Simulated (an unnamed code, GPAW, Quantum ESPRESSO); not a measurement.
# Bands by layer and vacuum level of monolayer Ta2CS2, part 2 of 8

How far below the vacuum do the levels of monolayer Ta2CS2 lie, and where along the normal do they sit? Spin–orbit coupling is left out of the bands unless a step names it.

unnamed code, Quantum ESPRESSO 7.5 and GPAW 26.7.0; DFT, LDA, plane-wave PAW, default files, scalar-relativistic (the session's first sound run).

So far. Step 2 (The crystal that the slab is cut from): At this lattice the functional leaves a pressure of -7.3 GPa, which narrows the bands against the functional's own equilibrium. At the Fermi level the DOS is 1.24 states/eV a cell, and on the broadened curves Ta 5d holds 53 % of the total there.

**3. Relaxation**

System of this step: Ta2CS2. The cell holds 5 atoms: 2 S, 2 Ta and 1 C. Cell: a = 3.287 Å, b = 3.287 Å, c = 20.574 Å, α = 90.0°, β = 90.0°, γ = 120.0°. It derives from Ta2CS2. How the cell was made: sheets cut from a layered crystal; 1 sheet. Regions: L1, 1 atom (1 S); L2, 1 atom (1 Ta); L3, 1 atom (1 C); in, 1 atom (1 Ta); rest, 1 atom (1 S). Vacuum lies along c.

Levels and vacuum steps follow bond lengths, so the atoms are relaxed first. A dispersion term is on. Its parameters are those fitted for PBE, a rough choice beside LDA, which binds strongly by itself.

Input file input.yaml:

```yaml
crystal:
  lattice:
    - [3.286764518, 0.0, 0.0]
    - [-1.643382259, 2.846421569, 0.0]
    - [0.0, 0.0, 20.5744689794]
  atoms:
    - { symbol: S, position: [0.666666667, 0.333333333, 0.635470543] }
    - { symbol: Ta, position: [0.333333333, 0.666666667, 0.55754309] }
    - { symbol: C, position: [0.0, 0.0, 0.5] }
    - { symbol: Ta, position: [0.666666667, 0.333333333, 0.44245691] }
    - { symbol: S, position: [0.333333333, 0.666666667, 0.364529457] }
kpoints:
  mp_grid: { grid: [12, 12, 1] }
scf:
  occupations: { method: fermi_dirac, width: 0.05 }
  n_extra_bands: 8
hamiltonian:
  xc: lda
  pseudopotentials: { kind: paw }
  dispersion: d3bj
output:
  forces: true
  write_potential: true
  volumetric_format: []
relax:
  f_tol: 0.03
  max_steps: 45
  cell: { fix: [c, alpha, beta] }
```

Command:

```bash
$ dft run input.yaml --threads 4 --pin off --max-ram 12288MiB --backend cpu --events-out ev --progress --plain --runs-dir out
```

Numbers of over 12 decimals in the logs are rounded to 6 here.

Output:

```text
Warning: the engine holds no damping parameters fitted to this dispersion correction and functional, so the run takes those fitted to pbe (hamiltonian.dispersion, under Limitations)
[...]
Crystal: 5 atoms, lattice volume = 192.485 Å³
Basis set: ecut = 420 eV, 3837 PW (Γ)
Bands: 29, of which v1, the nominal top of the filled ones, is band 21 counted from 1 (20 counted from 0)
Symmetry: 12 space group operations
[...]
k-points: 19 of 144
[...]
SCF iter   1: F=—  HF=-21353.921462 eV  |F-HF|=—  |Δ(HF+E_count)|=         —  Δρ=6.75e-3  dr2=4.03e-1  ethr=1.77e-3  ⟨swp⟩=8.5  Hψ=3281  notcnv=0  defer=11
[...]
SCF iter   6: F=-21353.870490 eV  HF=-21353.870489 eV  |F-HF|=7.09e-8  |Δ(HF+E_count)|=   7.37e-7  Δρ=6.97e-6  dr2=7.08e-8  ethr=2.38e-10  ⟨swp⟩=11.2  Hψ=4893  notcnv=0
SCF 1 converged in 6 iterations: F = -21353.870490 eV  dr2 = 7.08e-8
[...]
relax step   1: F+E_penalty+E_count = -21353.87048953 eV  Δ(F+E_penalty+E_count) = +0.000e0 eV  max|allowed force component| = 4.739e-1 eV/Å  Δτ_max = 0.0000 Å  P = -4.295 GPa  Ω = 192.485 Å³  fix = [c, alpha, beta]  reactions: c -3.012 GPa  (6 SCF iters, dr2 threshold 1.00e-7 eV, accepted)
Crystal: 5 atoms, lattice volume = 176.005 Å³
Basis set: ecut = 420 eV, 3369 PW (Γ)
[...]
iter 1 solved again at ethr=1.85e-3 eV; its pass at ethr=3.10e-3 eV (dr2=7.76e-1 eV) is discarded
[...]
SCF iter   6: F=-21353.986029 eV  HF=-21353.986029 eV  |F-HF|=1.48e-7  |Δ(HF+E_count)|=   2.01e-6  Δρ=1.10e-5  dr2=1.56e-7  ethr=1.19e-9  ⟨swp⟩=13.7  Hψ=4955  notcnv=0
SCF 2 converged in 6 iterations: F = -21353.986029 eV  dr2 = 1.56e-7
relax step   2: F+E_penalty+E_count = -21353.98602932 eV  Δ(F+E_penalty+E_count) = -1.155e-1 eV  max|allowed force component| = 2.582e-1 eV/Å  Δτ_max = 0.0147 Å  P = +2.862 GPa  Ω = 176.005 Å³  energy of the carried Pulay correction = +4.787e-3 eV  fix = [c, alpha, beta]  reactions: c +1.815 GPa  (6 SCF iters, dr2 threshold 5.00e-7 eV, accepted)
Crystal: 5 atoms, lattice volume = 182.845 Å³
Basis set: ecut = 420 eV, 3633 PW (Γ)
[...]
SCF iter   6: F=-21354.044259 eV  HF=-21354.044259 eV  |F-HF|=4.86e-9  |Δ(HF+E_count)|=   7.94e-7  Δρ=3.57e-6  dr2=2.36e-8  ethr=1.19e-9  ⟨swp⟩=12.9  Hψ=4532  notcnv=0
SCF 3 converged in 6 iterations: F = -21354.044259 eV  dr2 = 2.36e-8
relax step   3: F+E_penalty+E_count = -21354.04425882 eV  Δ(F+E_penalty+E_count) = -5.823e-2 eV  max|allowed force component| = 3.190e-2 eV/Å  Δτ_max = 0.0147 Å  P = -0.205 GPa  Ω = 182.845 Å³  energy of the carried Pulay correction = +2.749e-3 eV  fix = [c, alpha, beta]  reactions: c -0.009 GPa  (6 SCF iters, dr2 threshold 5.00e-7 eV, accepted)
[...]
relax step   4: F+E_penalty+E_count = -21354.04505065 eV  Δ(F+E_penalty+E_count) = -7.918e-4 eV  max|allowed force component| = 4.414e-2 eV/Å  Δτ_max = 0.0080 Å  P = -0.076 GPa  Ω = 182.001 Å³  energy of the carried Pulay correction = +2.997e-3 eV  fix = [c, alpha, beta]  reactions: c -0.181 GPa  (4 SCF iters, dr2 threshold 2.29e-7 eV, accepted)
[...]
relax step   5: F+E_penalty+E_count = -21354.04518543 eV  Δ(F+E_penalty+E_count) = -1.348e-4 eV  max|allowed force component| = 4.734e-3 eV/Å  Δτ_max = 0.0038 Å  P = +0.001 GPa  Ω = 182.111 Å³  energy of the carried Pulay correction = +2.964e-3 eV  fix = [c, alpha, beta]  reactions: c -0.002 GPa  (4 SCF iters, dr2 threshold 1.22e-7 eV, accepted)
[...]
SCF iter   5: F=-21354.042854 eV  HF=-21354.042854 eV  |F-HF|=1.09e-11  |Δ(HF+E_count)|=  1.02e-10  Δρ=9.78e-8  dr2=8.62e-12  ethr=1.00e-12  ⟨swp⟩=9.6  Hψ=3997  notcnv=0
SCF 6 converged in 5 iterations: F = -21354.042854 eV  dr2 = 8.62e-12
relax step   6: F+E_penalty+E_count = -21354.04285394 eV  Δ(F+E_penalty+E_count) = +2.331e-3 eV  max|allowed force component| = 4.318e-3 eV/Å  Δτ_max = 0.0000 Å  P = -0.014 GPa  Ω = 182.111 Å³  fix = [c, alpha, beta]  reactions: c -0.010 GPa  stress off target by 1.62e-2 GPa on what of the cell is left free  SCF on the basis re-selected at this cell (its energy is not comparable with the rows above)  (5 SCF iters)
basis re-selected at this cell: Δ(F+E_penalty+E_count) = +2.331e-3 eV, ΔP = -0.015 GPa vs the last step (what re-selecting the basis moved, of the pressure what is left beyond the Pulay correction that the steps carried, after the strain that the cell walked since its last selection, with what the two solves' SCF thresholds leave and, on support functions, any second-order correction that the steps lacked; it is no m [...]
WARN: The output density's exchange-correlation potential varies sharply where the density is thin. Do not read a vacuum level from v_tot or v_xc, or from such a field of the output density. On a cell that repeats whose density bears no net charge and no dipole along the vacuum's axis use v_es (v_loc + v_h of the components); under efield.dipole_correction with no amplitude use v_es + v_field, which holds any externa [...]
SCF converged after 5 iterations
Free energy (F): -21354.042854 eV
[...]
Internal energy: -21354.028072 eV  (E = F + TS)
E sigma→0 (E₀):  -21354.035463 eV
Entropy (-TS):   -0.014782 eV (-2.956 meV/atom)
Fermi energy:    2.389652 eV
[...]
--- Forces (eV/Å), atoms counted from 1 ---
  atom   1  S      0.00000000     0.00000000     0.00269841
  atom   2  Ta     0.00000000     0.00000000    -0.00431789
  atom   3  C      0.00000000     0.00000000     0.00000000
  atom   4  Ta     0.00000000    -0.00000000     0.00431789
  atom   5  S      0.00000000    -0.00000000    -0.00269841
  max |Σ_I F_I| component: 2.31e-18 eV/Å
--- Stress (GPa, compression-positive) ---
       -0.016214       0.000000      -0.000000
        0.000000      -0.016214      -0.000000
       -0.000000      -0.000000      -0.010295
  P = ⅓ Tr σ = -0.0142 GPa (-0.142 kbar)
--- Band table (eV; the first three rows and the last of 19) ---
  k-point 0: bands = [... 17 lower, 0.2089, 1.6459, 1.6459, 2.1228, 2.3090, 2.3090, 4.2648, 4.2648, ... 4 higher]
  k-point 1: bands = [... 17 lower, 0.4095, 0.9889, 1.1850, 1.8274, 2.6682, 2.7688, 4.2311, 4.4577, ... 4 higher]
  k-point 2: bands = [... 17 lower, 0.1832, 0.4901, 0.7998, 1.2752, 2.9674, 3.1817, 4.2877, 4.9641, ... 4 higher]
  k-point 18: bands = [... 17 lower, -1.5087, -1.1444, -1.1444, 3.2852, 3.3380, 3.3380, 5.5682, 5.5957, ... 4 higher]
--- Relaxed structure (5 steps of the walk, 5 accepted, 1 SCFs on fresh bases) ---
  F+E_penalty+E_count = -21354.04285394 eV   max|allowed force component| = 4.318e-3 eV/Å   (the final SCF, on the basis selected at the relaxed cell)
  cell:  # Å, volume = 182.1112 Å³
    - [3.196971, 0, 0]
    - [-1.598486, 2.768658, 0]
    - [0, 0, 20.5744689794]
  atoms:
    - { symbol: S, position: [0.666667, 0.333333, 0.635633] }
    - { symbol: Ta, position: [0.333333, 0.666667, 0.556961] }
    - { symbol: C, position: [0, 0, 0.500000] }
    - { symbol: Ta, position: [0.666667, 0.333333, 0.443039] }
    - { symbol: S, position: [0.333333, 0.666667, 0.364367] }
```

Elapsed: 6.9 s, on 4 threads of Arm Neoverse V2, shared host; peak memory 0.53 GiB; 25 s of CPU time.

Step by step:

```csv
step,energy less that of the first step (eV),largest force component (eV/Å),pressure (GPa),volume (Å³)
1,0.0000,0.4739,-4.30,192.48
2,-0.1155,0.2582,2.86,176.01
3,-0.1738,0.0319,-0.20,182.84
4,-0.1746,0.0441,-0.08,182.00
5,-0.1747,0.0047,0.00,182.11
6*,-0.1724,0.0043,-0.01,182.11
```

Relaxation steps marked * repeat the geometry before them on a plane-wave basis chosen anew for their cell, so energy and pressure can jump there.

Forces are held to the 12 operations that the run works with; a distortion that breaks them can't arise in this run.

```
cell as run  before  after  change
      a (Å)   3.287  3.197  -2.7 %
      b (Å)   3.287  3.197  -2.7 %
```

The atoms that moved most (Å, along periodic axes as changes of fractional coordinates times the final cell, across vacuum about the mean position):

| atom | dx | dy | dz | length |
| --- | --- | --- | --- | --- |
| Ta2 | 0.000 | 0.000 | -0.012 | 0.012 |
| Ta4 | 0.000 | 0.000 | 0.012 | 0.012 |

Final coordinates:

```xyz
5
Lattice="3.1970 0.0000 0.0000 -1.5985 2.7687 0.0000 0.0000 0.0000 20.5745" Properties=species:S:1:pos:R:3
S     1.5985    0.9229   13.0778
Ta    0.0000    1.8458   11.4592
C     0.0000    0.0000   10.2872
Ta    1.5985    0.9229    9.1153
S     0.0000    1.8458    7.4967
```

Numbers from this step:

```
free energy               : -21354.0429 eV
energy at zero smearing   : -21354.0355 eV
smearing term TS          : 0.01478 eV
Fermi energy              : 2.390 eV
pressure                  : -0.01424 GPa
work function, upper face : 5.54 eV
work function, lower face : 5.54 eV
```

The relaxation ends with a largest force component of 0.0043 eV/Å.

**4. Layer-resolved bands, DOS and potential**

The main run: bands along the zone's path, the projected DOS and the planar potential.

Input file input.yaml:

```yaml
crystal:
  lattice:
    - [3.1969714049, 0.0, 0.0]
    - [-1.5984857025, 2.7686584519, 0.0]
    - [0.0, 0.0, 20.5744689794]
  atoms:
    - { symbol: S, position: [0.6666666667, 0.3333333333, 0.6356326375] }
    - { symbol: Ta, position: [0.3333333333, 0.6666666667, 0.5569606251] }
    - { symbol: C, position: [0.0, 0.0, 0.5] }
    - { symbol: Ta, position: [0.6666666667, 0.3333333333, 0.4430393749] }
    - { symbol: S, position: [0.3333333333, 0.6666666667, 0.3643673625] }
kpoints:
  mp_grid: { grid: [12, 12, 1] }
scf:
  occupations: { method: fermi_dirac, width: 0.05 }
  n_extra_bands: 8
hamiltonian:
  xc: lda
  pseudopotentials: { kind: paw }
output:
  forces: true
  write_potential: true
  volumetric_format: []
  efg: { contact_densities: true }
  dos:
    projected: true
    de: 0.05
    e_range: [-30, 12]
    method: { smearing: { sigma: 0.15, scheme: gaussian } }
  eigenstates:
    kpoints:
      - [0.33333333, 0.33333333, 0.0]
      - [0.31666667, 0.31666667, 0.0]
      - [0.3, 0.3, 0.0]
      - [0.28333333, 0.28333333, 0.0]
      - [0.26666667, 0.26666667, 0.0]
      - [0.25, 0.25, 0.0]
      # [... 40 more points ...]
      - [0.36666667, 0.26666667, 0.0]
      - [0.35, 0.3, 0.0]
    e_range: [-8.0, 4.0]
    unfold:
      supercell_matrix: [[1, 0, 0], [0, 1, 0], [0, 0, 1]]
      layers:
        axis: 3
        edges: [0.169952, 0.447191, 0.447291, 0.552709, 0.552809, 0.830048]
```

Output:

```text
[...]
Crystal: 5 atoms, lattice volume = 182.111 Å³
Basis set: ecut = 420 eV, 3609 PW (Γ)
Bands: 29, of which v1, the nominal top of the filled ones, is band 21 counted from 1 (20 counted from 0)
Symmetry: 12 space group operations
[...]
k-points: 19 of 144
[...]
SCF iter   1: F=—  HF=-21352.289310 eV  |F-HF|=—  |Δ(HF+E_count)|=         —  Δρ=7.25e-3  dr2=4.72e-1  ethr=1.77e-3  ⟨swp⟩=8.8  Hψ=3373  notcnv=0  defer=11
[...]
SCF iter   7: F=-21352.230878 eV  HF=-21352.230878 eV  |F-HF|=4.77e-10  |Δ(HF+E_count)|=   4.53e-8  Δρ=1.90e-6  dr2=4.45e-9  ethr=2.38e-10  ⟨swp⟩=21.2  Hψ=5160  notcnv=0
SCF 1 converged in 7 iterations: F = -21352.230878 eV  dr2 = 4.45e-9
[...]
NSCF: frozen V_eff on 48 k-points
[...]
SCF converged after 7 iterations
Free energy (F): -21352.230878 eV
[...]
Internal energy: -21352.216096 eV  (E = F + TS)
E sigma→0 (E₀):  -21352.223487 eV
Entropy (-TS):   -0.014782 eV (-2.956 meV/atom)
Fermi energy:    2.389630 eV
[...]
--- Forces (eV/Å), atoms counted from 1 ---
  atom   1  S      0.00000000    -0.00000000     0.14622791
  atom   2  Ta     0.00000000     0.00000000     0.08233449
  atom   3  C      0.00000000     0.00000000     0.00000000
  atom   4  Ta    -0.00000000    -0.00000000    -0.08233449
  atom   5  S     -0.00000000     0.00000000    -0.14622791
  max |Σ_I F_I| component: 2.78e-17 eV/Å
[...]
atom   1  S  V_zz =    -2.975276   η = 0.0000   by run symmetry: allowed
            electrostatic potential = -1629.130939 V   contact ρ = 19606.662517 e/Å³
  atom   2  Ta V_zz =    -8.877354   η = 0.0000   by run symmetry: allowed
            electrostatic potential = -14479.958607 V   contact ρ = 8123666.707459 e/Å³
  atom   3  C  V_zz =    +0.325790   η = 0.0000   by run symmetry: allowed
            electrostatic potential = -409.851993 V   contact ρ = 852.368216 e/Å³
  atom   4  Ta V_zz =    -8.877354   η = 0.0000   by run symmetry: allowed
            electrostatic potential = -14479.958607 V   contact ρ = 8123666.707459 e/Å³
  atom   5  S  V_zz =    -2.975276   η = 0.0000   by run symmetry: allowed
            electrostatic potential = -1629.130939 V   contact ρ = 19606.662517 e/Å³
--- Band table (eV; the first three rows and the last of 19) ---
  k-point 0: bands = [... 17 lower, 0.2089, 1.6459, 1.6459, 2.1228, 2.3090, 2.3090, 4.2648, 4.2648, ... 4 higher]
  k-point 1: bands = [... 17 lower, 0.4094, 0.9889, 1.1849, 1.8274, 2.6682, 2.7687, 4.2311, 4.4576, ... 4 higher]
  k-point 2: bands = [... 17 lower, 0.1832, 0.4901, 0.7998, 1.2752, 2.9673, 3.1817, 4.2877, 4.9641, ... 4 higher]
  k-point 18: bands = [... 17 lower, -1.5087, -1.1444, -1.1444, 3.2851, 3.3380, 3.3380, 5.5682, 5.5956, ... 4 higher]
```

It took 5.6 s on 4 threads; peak memory 0.57 GiB; 18 s of CPU time.

Numbers from this step:

```yaml
free_energy: -21352.2309 eV
energy_at_zero_smearing: -21352.2235 eV
share_of_occupied_states_in_no_projected_shell: 0.0091 of the occupied states in the window
dos_at_the_fermi_level: 1.690 states/eV/cell
```

A(k,E), total over k along the path and E. Zero: Fermi level.

Ten even steps from '_' (0.05 eV⁻¹) to '@' (4.39 eV⁻¹), each cell a mean:
```
==****++--++++%%%%++==::..::----++====--..::======--..::==--
__..==------====**++====--==++++--::____::++::..::++##::____
__::____..::----..--**##%%##**==------****::....::----++..__
::..__________..--________________::++++::::::::..____::++::
%%::____________..--..________::++++::__________________..%%
..++**--..________::++--..--**++::______________________....
____..==++==--::----::**@@**..________________________..::__
________..--==++==----++##++--..____________________..::____
__________________..--**--**==----______________..--::______
________________--==++..__..++**++##++----------::__________
____________--**++######%%######**++****--::::::..__________
______..--**++--++==..----==..------==**%%@@@@@@@@**::______
..::--======++++--..--..____--..::--::__________::++**==::..
@@##****##++--::==**--______--**==::::--__________..--**%%@@
@@@@@@++..__..==--....------::..----....----::::::::--++%%@@
....::==--==**--..______________..++**==++++##%%%%%%##==::..
::--++**%%##==--------++**++==----::==######**********##==::
**==--::----..____::--::..::----....::====::............==**
====----::--**++--..__________..----::____..--------------==
==--------::..::::______________..----::________________--==
____..__________..--..________::::____..::..__________--..__
____________________::------::..__________::::....--::______
```
Columns: k along the path (Å⁻¹) from 0 to 3.10; rows upwards: E (eV) from -7.7 to 3.07.

A(k,E), top over k along the path and E. Zero: Fermi level.

Values in eV⁻¹, 12 rows by 16 columns, each cell a mean:
```
0.45 0.73 0.47 0.76 1.03 0.62 0.35 0.52 0.68 0.51 0.29 0.47 0.40 0.51 0.44 0.36
0.19 0.09 0.22 0.34 0.36 0.54 0.75 0.63 0.39 0.45 0.80 0.46 0.31 0.35 0.47 0.21
0.63 0.16 0.05 0.04 0.20 0.33 0.11 0.22 0.59 0.52 0.11 0.05 0.04 0.03 0.04 0.55
0.08 0.46 0.54 0.47 0.45 0.57 1.06 0.76 0.15 0.05 0.03 0.02 0.02 0.02 0.15 0.14
0.02 0.03 0.08 0.21 0.28 0.53 0.64 0.69 0.43 0.14 0.09 0.11 0.15 0.29 0.19 0.02
0.03 0.03 0.07 0.41 0.87 1.09 0.85 0.94 1.15 1.12 0.87 0.60 0.52 0.18 0.04 0.03
0.13 0.42 0.82 0.97 0.79 0.42 0.45 0.45 0.48 0.64 0.75 1.00 1.06 1.13 0.58 0.14
1.58 1.32 0.92 0.51 0.62 0.58 0.32 0.44 0.67 0.44 0.39 0.20 0.12 0.22 0.88 1.54
0.35 0.46 0.56 0.66 0.33 0.14 0.24 0.15 0.23 0.71 0.77 0.87 0.95 0.99 0.90 0.39
0.84 0.73 0.71 0.40 0.18 0.29 0.29 0.30 0.24 0.22 0.51 0.53 0.40 0.33 0.44 0.83
0.37 0.31 0.21 0.30 0.29 0.04 0.02 0.03 0.13 0.29 0.17 0.10 0.20 0.24 0.26 0.37
0.03 0.04 0.02 0.02 0.10 0.26 0.25 0.26 0.21 0.04 0.09 0.21 0.10 0.18 0.21 0.04
```
Columns: k along the path (Å⁻¹) from 0 to 3.10; rows upwards: E (eV) from -7.7 to 3.07.

A(k,E), middle over k along the path and E. Zero: Fermi level.

Values in eV⁻¹, 12 rows by 16 columns, each cell a mean:
```
0.44 0.90 0.60 0.88 1.11 0.74 0.45 0.66 0.76 0.52 0.30 0.73 0.67 0.86 0.56 0.36
0.33 0.12 0.21 0.34 0.42 0.66 0.96 0.78 0.47 0.53 1.07 0.60 0.39 0.44 0.76 0.35
1.00 0.21 0.06 0.05 0.22 0.33 0.10 0.21 0.62 0.66 0.15 0.06 0.05 0.03 0.06 0.89
0.11 0.67 0.71 0.57 0.49 0.51 0.80 0.64 0.15 0.05 0.03 0.02 0.02 0.02 0.20 0.21
0.02 0.03 0.11 0.25 0.32 0.57 0.95 0.82 0.44 0.12 0.05 0.06 0.09 0.26 0.23 0.02
0.02 0.02 0.04 0.15 0.35 0.66 0.43 0.52 0.63 0.69 0.53 0.32 0.28 0.11 0.03 0.02
0.06 0.18 0.31 0.39 0.42 0.23 0.25 0.25 0.27 0.30 0.35 0.47 0.44 0.40 0.20 0.06
0.81 0.51 0.35 0.27 0.49 0.39 0.14 0.26 0.48 0.30 0.29 0.17 0.12 0.16 0.40 0.79
0.52 0.76 0.91 0.86 0.71 0.43 0.35 0.34 0.63 0.92 0.98 1.46 1.65 1.64 1.17 0.54
0.46 0.76 0.74 0.60 0.47 0.88 1.08 1.01 0.65 0.56 0.70 0.40 0.30 0.27 0.52 0.48
1.14 0.76 0.73 0.88 0.63 0.09 0.05 0.06 0.26 0.66 0.43 0.08 0.06 0.10 0.27 1.09
0.07 0.12 0.06 0.04 0.19 0.45 0.43 0.45 0.37 0.08 0.23 0.50 0.19 0.38 0.51 0.09
```
Columns: k along the path (Å⁻¹) from 0 to 3.10; rows upwards: E (eV) from -7.7 to 3.07.

Peaks of A(k,E) at the labelled points: for each region the eleven nearest the zero at most, each over 6 % of that point's highest, and the highest may be left out; weight and spread sum the levels within three half widths or 0.3 eV, so near peaks share levels. Peaks of the spectral function, the first 40 of 67 rows:

```csv
point,weight on,E (eV),A (1/eV),weight near the peak,rms spread of levels (eV)
K,total,-6.28,6.475,2,0
K,total,-5.38,5.955,2,0.031
K,total,-4.18,4.108,3,0.133
K,total,-3.9,7.212,3,0.133
K,total,-3.54,6.913,2,0
K,total,0.94,9.008,3,0.025
K,top,-6.28,1.142,0.345,0
K,top,-5.38,2.584,0.878,0.031
K,top,-4.16,0.999,0.977,0.112
K,top,-3.9,2.777,0.977,0.112
K,top,-3.54,2.984,0.875,0
K,top,0.92,2.444,0.82,0.026
K,middle,-6.28,4.188,1.31,0
K,middle,-5.38,0.784,0.243,0.03
K,middle,-4.18,2.144,1.044,0.139
K,middle,-3.9,1.656,1.044,0.139
K,middle,-3.54,0.943,0.248,0
K,middle,0.94,4.133,1.357,0.023
Γ,total,-7.58,3.193,1,0
Γ,total,-5.14,6.39,2,0
Γ,total,-4.12,3.289,1,0
Γ,total,-2.2,7.525,3,0.065
Γ,total,-0.74,6.704,2,0
Γ,total,-0.08,7.27,3,0.088
Γ,total,1.88,6.791,3,0.133
Γ,total,2.16,3.966,3,0.133
Γ,top,-7.58,0.856,0.268,0
Γ,top,-5.14,1.046,0.323,0
Γ,top,-4.12,1.426,0.44,0
Γ,top,-2.18,3.053,1.207,0.065
Γ,top,-0.74,1.728,0.504,0
Γ,top,-0.08,2.895,1.134,0.083
Γ,top,1.88,2.138,0.883,0.127
Γ,top,2.14,1.045,0.883,0.127
Γ,middle,-7.58,1.477,0.463,0
Γ,middle,-5.14,4.292,1.352,0
Γ,middle,-4.12,0.436,0.12,0
Γ,middle,-2.2,1.421,0.583,0.068
Γ,middle,-0.74,3.244,0.991,0
Γ,middle,-0.26,1.609,0.731,0.093
```

(Part 2 of 8 ends here.)

[Logs are printed without paths, hosts, clocks, repeated set-up lines and the standing remarks that a program may print on its own settings, such as how far it seeks lower states.]

[Hosts, paths, dates, database ids (printed as entryN), source tags and the programs' standing remarks are cut or masked in the printed files.]

[Maps of the electrostatic potential energy from the unnamed code leave out the sawtooth potential of an applied field or a dipole correction, so their vacuum need not be flat; work functions include it.]
